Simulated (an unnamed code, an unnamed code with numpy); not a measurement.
# Carriers in AgBr, part 2 of 2

Wanted: the gap, valleys, effective masses and constant-relaxation-time transport of AgBr.

unnamed code; DFT LDA, scalar-relativistic, plane waves, norm-conserving pseudopotentials.

So far, gap on the ground-state mesh (eV): step 2 (a first look on a coarse mesh) 0.786; step 3 (relaxing the structure) 0.677; step 5 (tight relaxation) 0.676; step 6 (bands over the whole zone) 0.676. The relaxed cell has a = 6.029 Å (conventional setting).

### 7. Curvature at the band edges

Central differences along 13 directions give the curvature at each extremum. Two step lengths are used, which the caption names.

Contents of input.yaml:

```yaml
crystal:
  lattice:
    - [0.0, 3.0143865733, 3.0143865733]
    - [3.0143865733, 0.0, 3.0143865733]
    - [3.0143865733, 3.0143865733, 0.0]
  atoms:
    - { symbol: Ag, position: [0.0, 0.0, 0.0] }
    - { symbol: Br, position: [0.25, 0.25, 0.25] }
kpoints:
  mp_grid: { grid: [8, 8, 8] }
hamiltonian:
  xc: lda
  pseudopotentials: { kind: nc }
scf:
  occupations: { method: gaussian, width: 0.01 }
  n_extra_bands: 8
output:
  eigenvalues: true
  eigenstates:
    kpoints:
      - [0.0, 0.0, 0.0]
      - [0.0, 0.003838036, 0.003838036]
      - [0.003838036, 0.0, 0.003838036]
      - [0.003838036, 0.003838036, 0.0]
      - [0.002713901, 0.002713901, 0.005427803]
      - [-0.002713901, 0.002713901, 0.0]
      - [0.002713901, 0.005427803, 0.002713901]
      - [-0.002713901, 0.0, 0.002713901]
      [... 98 more points cut here ...]
checkpoint:
  read: start.run
  write: ck
  compress: false
  write_wavefunctions: false
  write_every: 100000
```

Launch:

```sh
$ dft run input.yaml --threads 4 --pin off --max-ram 9216MiB --backend cpu --events-out ev --progress --plain --runs-dir out
```

Output:

```text
[...]
Crystal: 2 atoms, lattice volume = 54.781 Å³
Basis set: ecut = 1170.089609 eV, 4957 PW (Γ)
Bands: 21, of which v1, the nominal top of the filled ones, is band 13 counted from 1 (12 counted from 0)
Symmetry: 24 space group operations
[...]
k-points: 29 of 512 (time reversal used)
[...]
SCF iter   2: F=-4647.287836 eV  HF=-4647.287836 eV  |F-HF|=3.12e-9  |Δ(HF+E_count)|=   3.60e-8  Δρ=2.57e-6  dr2=3.39e-9  ethr=6.87e-12  ⟨swp⟩=7.1  Hψ=2474  notcnv=0
SCF 1 converged in 2 iterations: F = -4647.287836 eV  dr2 = 3.39e-9
[...]
SCF converged after 2 iterations
Free energy (F): -4647.287836 eV
[...]
Internal energy: -4647.287836 eV  (E = F + TS)
E sigma→0 (E₀):  -4647.287836 eV
Fermi energy:    6.454961 eV
[...]
--- Band table (eV; the first three rows and the last of 29) ---
  k-point 0: bands = [... 9 lower, 3.2554, 6.1167, 6.1167, 6.1167, 6.7931, 13.0818, 13.0818, 13.0818, ... 4 higher]
  k-point 1: bands = [... 9 lower, 3.2499, 5.4414, 6.0111, 6.0111, 7.5114, 12.6826, 13.2565, 13.2565, ... 4 higher]
  k-point 2: bands = [... 9 lower, 3.2535, 4.5325, 5.7528, 5.7528, 8.4309, 12.3112, 13.5390, 13.5390, ... 4 higher]
  k-point 28: bands = [... 9 lower, 3.5121, 3.6530, 3.7700, 4.6537, 11.5003, 11.6561, 13.1313, 13.9738, ... 4 higher]
```

Elapsed: 21 s, on 4 threads of Intel Xeon at 2.50GHz (Skylake/Cascade Lake), shared host; peak memory 0.58 GiB; 74 s of CPU time.

Numbers from this step:

```
gap                             : 0.6764 eV
least direct gap at the extrema : 0.6764 eV
```

Principal masses from central differences at 0.008 and 0.03 1/Å; none where several bands meet, where no mass tensor could be fitted or where the gap at the point is too small for a parabola. Band extrema:

```csv
band,point,k1,k2,k3,valleys in the zone,degeneracy,E - E_VBM (eV),direct gap there (eV),m1 (m_e),m2 (m_e),m3 (m_e),DOS mass of one valley (m_e),conductivity mass (m_e),non-parabolicity (1/eV)
conduction,Γ,0,0,0,1,1,0.6764,0.6764,0.137,0.137,0.137,0.137,0.137,-
valence,Γ,0,0,0,1,3,0,0.6764,-,-,-,-,-,-
```

Cartesian directions of the cell. Directional masses, by row:

```csv
band,point,branch from the edge,offset from the edge (eV),m along 100 (m_e),m along 010 (m_e),m along 001 (m_e),m along 110 (m_e),m along 101 (m_e),m along 011 (m_e),m along 111 (m_e)
conduction,Γ,1,0,0.137,0.137,0.137,0.137,0.137,0.137,0.137
valence,Γ,1,0,0.896,0.896,0.896,3.32,3.32,3.32,1.75
valence,Γ,2,0,0.896,0.896,0.896,0.895,0.895,0.895,1.75
valence,Γ,3,0,0.168,0.168,0.168,0.148,0.148,0.148,0.142
```

The band alignment (eV, zero at the valence-band maximum):

```csv
,energy (eV)
conduction Γ,0.68
valence Γ,0.00
valence Γ,0.00
valence Γ,0.00
```

The refined gap is 0.676 eV, within a few meV of the value on the ground-state mesh. The valence top is threefold here, which spin–orbit coupling would split.

### 8. Boltzmann transport at constant relaxation time

Boltzmann transport with one relaxation time: doping only moves the chemical potential, and τ drops out of the Seebeck and Hall coefficients.

This step: DFT LDA, scalar-relativistic, plane waves, norm-conserving pseudopotentials (unnamed code with numpy post-processing).

Numbers from this step:

| Quantity | Value |
| --- | --- |
| hole density-of-states mass at 300 K | 2.39 m_e, all valleys |
| electron density-of-states mass at 300 K | 0.152 m_e, all valleys; rough where light |
| gap used | 0.6764 eV |

Rigid bands, constant relaxation time; rows that the mesh does not resolve are left out; x, y and z agree. Transport, by row, the first 40 of 44 rows:

```csv
T (K),"doping (cm^-3, + holes)",mu - E_VBM (eV),S x (uV/K),sigma/tau x (1/(Ω m s)),kappa_e/tau x (W/(m K s)),S² sigma/tau x (W/(m K² s)),"R_H, B along z (cm³/C)",Lorenz number (1e-8 V²/K²),conductivity mass (m_e),minority/majority carriers,mean S with tau ~ 1/DOS (uV/K)
300,-1.00e21,1.814,-11,5.80e19,4.26e14,7.08e9,-0.0061,2.45,0.486,3.10e-32,-0.3
300,-3.00e20,1.336,-17.5,2.41e19,1.77e14,7.34e9,-0.0207,2.45,0.351,1.10e-23,-2.2
300,-1.00e20,1.059,-28.6,1.06e19,7.68e13,8.67e9,-0.0624,2.41,0.266,1.50e-18,-14.8
300,-3.00e19,0.8736,-53.5,4.03e18,2.81e13,1.15e10,-0.209,2.32,0.21,6.50e-15,-14.2
300,-1.00e18,0.6717,-254.6,1.72e17,9.57e11,1.12e10,-6.23,1.85,0.164,4.80e-10,-200.5
300,-1.00e17,0.6072,-448.2,1.74e16,9.45e10,3.50e9,-62.3,1.81,0.162,5.80e-8,-392.5
300,1.00e17,0.1765,817.3,2.74e15,1.58e10,1.83e9,76,1.93,1.03,6.00e-8,759.7
300,1.00e18,0.1169,618.9,2.74e16,1.58e11,1.05e10,7.6,1.93,1.03,5.90e-10,561.5
300,3.00e18,0.0884,524.5,8.21e16,4.75e11,2.26e10,2.53,1.93,1.03,6.60e-11,467.2
300,1.00e19,0.0566,421.4,2.74e17,1.59e12,4.86e10,0.756,1.93,1.03,5.80e-12,364.9
300,3.00e19,0.0264,328.6,8.24e17,4.77e12,8.89e10,0.249,1.93,1.03,6.00e-13,274.1
300,1.00e20,-0.0109,230.5,2.76e18,1.61e13,1.47e11,0.0722,1.94,1.02,4.20e-14,182.7
300,3.00e20,-0.0555,147.9,8.41e18,4.99e13,1.84e11,0.0225,1.98,1.01,2.50e-15,113.3
300,1.00e21,-0.138,73.3,2.78e19,1.83e14,1.50e11,0.0062,2.19,1.01,3.10e-17,50
600,-3.00e20,1.329,-34.9,2.40e19,3.46e14,2.92e10,-0.0208,2.41,0.353,6.40e-12,-5.1
600,-1.00e20,1.05,-56.5,1.04e19,1.45e14,3.32e10,-0.0629,2.32,0.271,4.30e-9,-22
600,-3.00e19,0.858,-102.2,3.86e18,4.98e13,4.03e10,-0.211,2.15,0.219,5.80e-7,-45.8
600,-1.00e19,0.7481,-167.2,1.43e18,1.71e13,4.00e10,-0.635,1.99,0.197,1.50e-5,-105.2
600,-3.00e18,0.6638,-257.3,4.52e17,5.15e12,3.00e10,-2.11,1.9,0.187,2.50e-4,-193.6
600,-1.00e18,0.6003,-346.9,1.54e17,1.81e12,1.85e10,-6.32,1.96,0.184,0.0025,-283.1
600,-1.00e17,0.4884,-478,1.95e16,1.08e12,4.45e9,-48.4,9.25,-,0.18,-461.5
600,1.00e17,0.4002,98.1,6.82e15,2.57e12,65600000,-59.4,62.7,-,0.18,-588
600,1.00e18,0.2913,683.1,2.80e16,9.08e11,1.31e10,5.91,5.39,1.01,0.0027,-79.6
600,3.00e18,0.2345,609.5,8.28e16,1.09e12,3.08e10,2.19,2.2,1.02,3.00e-4,414.8
600,1.00e19,0.1719,508.3,2.76e17,3.02e12,7.12e10,0.663,1.83,1.02,2.70e-5,446
600,3.00e19,0.1139,414.3,8.27e17,8.93e12,1.42e11,0.221,1.8,1.02,2.90e-6,365.3
600,1.00e20,0.0474,312.1,2.76e18,3.00e13,2.69e11,0.0655,1.81,1.02,2.40e-7,266.4
600,3.00e20,-0.0211,221.6,8.26e18,9.20e13,4.06e11,0.0213,1.86,1.02,2.20e-8,179.9
600,1.00e21,-0.1224,131.7,2.71e19,3.27e14,4.70e11,0.00605,2.01,1.04,9.10e-10,95.6
900,-3.00e20,1.319,-52.2,2.37e19,5.04e14,6.46e10,-0.0209,2.36,0.357,7.40e-8,-9.9
900,-1.00e20,1.034,-84.2,1.01e19,2.04e14,7.17e10,-0.0636,2.24,0.279,8.70e-6,-33.5
900,-3.00e19,0.8314,-144.1,3.64e18,6.77e13,7.57e10,-0.214,2.06,0.232,3.90e-4,-78.1
900,-1.00e19,0.7054,-217.8,1.33e18,2.53e13,6.30e10,-0.637,2.12,0.213,0.006,-148.9
900,-3.00e18,0.6013,-292.8,4.47e17,1.54e13,3.83e10,-1.93,3.82,-,0.071,-237.7
900,-1.00e18,0.5385,-298.2,2.23e17,2.03e13,1.98e10,-3.68,10.1,-,0.34,-299.6
900,-1.00e17,0.5004,-236.7,1.54e17,2.70e13,8.60e9,-4.77,19.6,-,0.89,-338.3
900,1.00e17,0.4916,-210.2,1.43e17,2.88e13,6.30e9,-4.91,22.4,-,0.89,-346.9
900,1.00e18,0.4544,-36.6,1.14e17,3.51e13,1.54e8,-4.46,34.1,-,0.35,-381.8
900,3.00e18,0.3958,319.6,1.22e17,3.33e13,1.25e10,-1.1,30.3,-,0.077,-414.3
900,1.00e19,0.3077,511.7,2.83e17,1.81e13,7.40e10,0.444,7.13,1.01,0.008,-248.9
```

Mean of the diagonal. Table of Seebeck coefficient by p-type doping:

```csv
p-type doping (cm^-3),300 K (μV/K),600 K (μV/K),900 K (μV/K)
1.0e17,817,98.1,-210
1.0e18,619,683,-36.6
3.0e18,524,610,320
1.0e19,421,508,512
3.0e19,329,414,460
1.0e20,230,312,362
3.0e20,148,222,270
1.0e21,73.3,132,175
```

Density of states against energy, zero at the valence-band maximum; read off at these points:

```csv
energy (eV),density of states (states/eV/cell)
-1.44,3.46
-1.40,3.22
-1.20,2.97
-1.00,2.97
-0.80,2.83
-0.60,1.68
-0.40,1.12
-0.20,0.728
0.00,0.048
0.20,0
0.40,0
0.60,0
0.80,0.007
1.00,0.015
1.20,0.0180
1.40,0.0530
1.60,0.1
1.80,0.1
2.00,0.155
```

The hot, lightly doped rows show conduction by both carriers. Its onset is set by the gap, which a semilocal level does not get right.

Settings: bands on 14×14×14 points, 692 star functions (5 a point), sums on 90×90×90; no shift of the gap.

The thermal density-of-states mass of electrons, 0.15 mₑ, agrees with 0.14 mₑ from the curvature and the valley count.

### 9. Results

* gap: 0.676 eV, direct
* valence-band maximum: Γ
* conduction-band minimum: Γ
* electron masses (mₑ): 0.137, 0.137, 0.137
* hole masses along [100], from the top branch down (mₑ): 0.896, 0.896, 0.168
* hole masses along [111], from the top branch down (mₑ): 1.75, 1.75, 0.142
* Seebeck coefficient at 300 K, p-type 1e19 cm⁻³ (x, y, z): 421, 421, 421 µV/K

AgBr has a direct gap of 0.68 eV at this level, from Γ to Γ, with conductivity masses of 0.14 mₑ (from the curvature) for electrons and 1.0 mₑ (thermal average) for holes. The conduction valley is nearly isotropic. The valence top is 3-fold degenerate, so holes have several branches whose masses depend on direction. Spin–orbit coupling, left out here, would split a branch off, which lowers the hole density of states and the p-type Seebeck coefficient. At 1e20 cm⁻³ and 300 K the power factor over τ is larger for holes, by a factor of 17; equal relaxation times are assumed, which favours heavy bands. At low doping and high temperature, carriers excited across this gap cut the Seebeck coefficient and raise the Lorenz number. In a two-band k·p picture mₑ/m* = 1 + E_P/E_g, which gives a Kane energy of 4 eV: the mass scales with the gap, so a level that opens the gap makes the electrons heavier. Between 1e17 and 1e18 cm⁻³ the Seebeck coefficient of holes falls by 198 µV/K, the (k/e) ln 10 = 198 µV/K a decade of a non-degenerate gas. Semilocal functionals usually give gaps that are too small, and light masses that are too light along with them. Spin–orbit coupling is left out, which can shift and split bands of the heavier elements.

[Launcher and loader lines and one remark on files are left out of these logs.]

[Logs are printed without paths, hosts, clocks, repeated set-up lines and the standing remarks that a program may print on its own settings, such as how far it seeks lower states.]

[Hosts, paths, dates, database ids (printed as entryN), source tags and the programs' standing remarks are cut or masked in the printed files.]
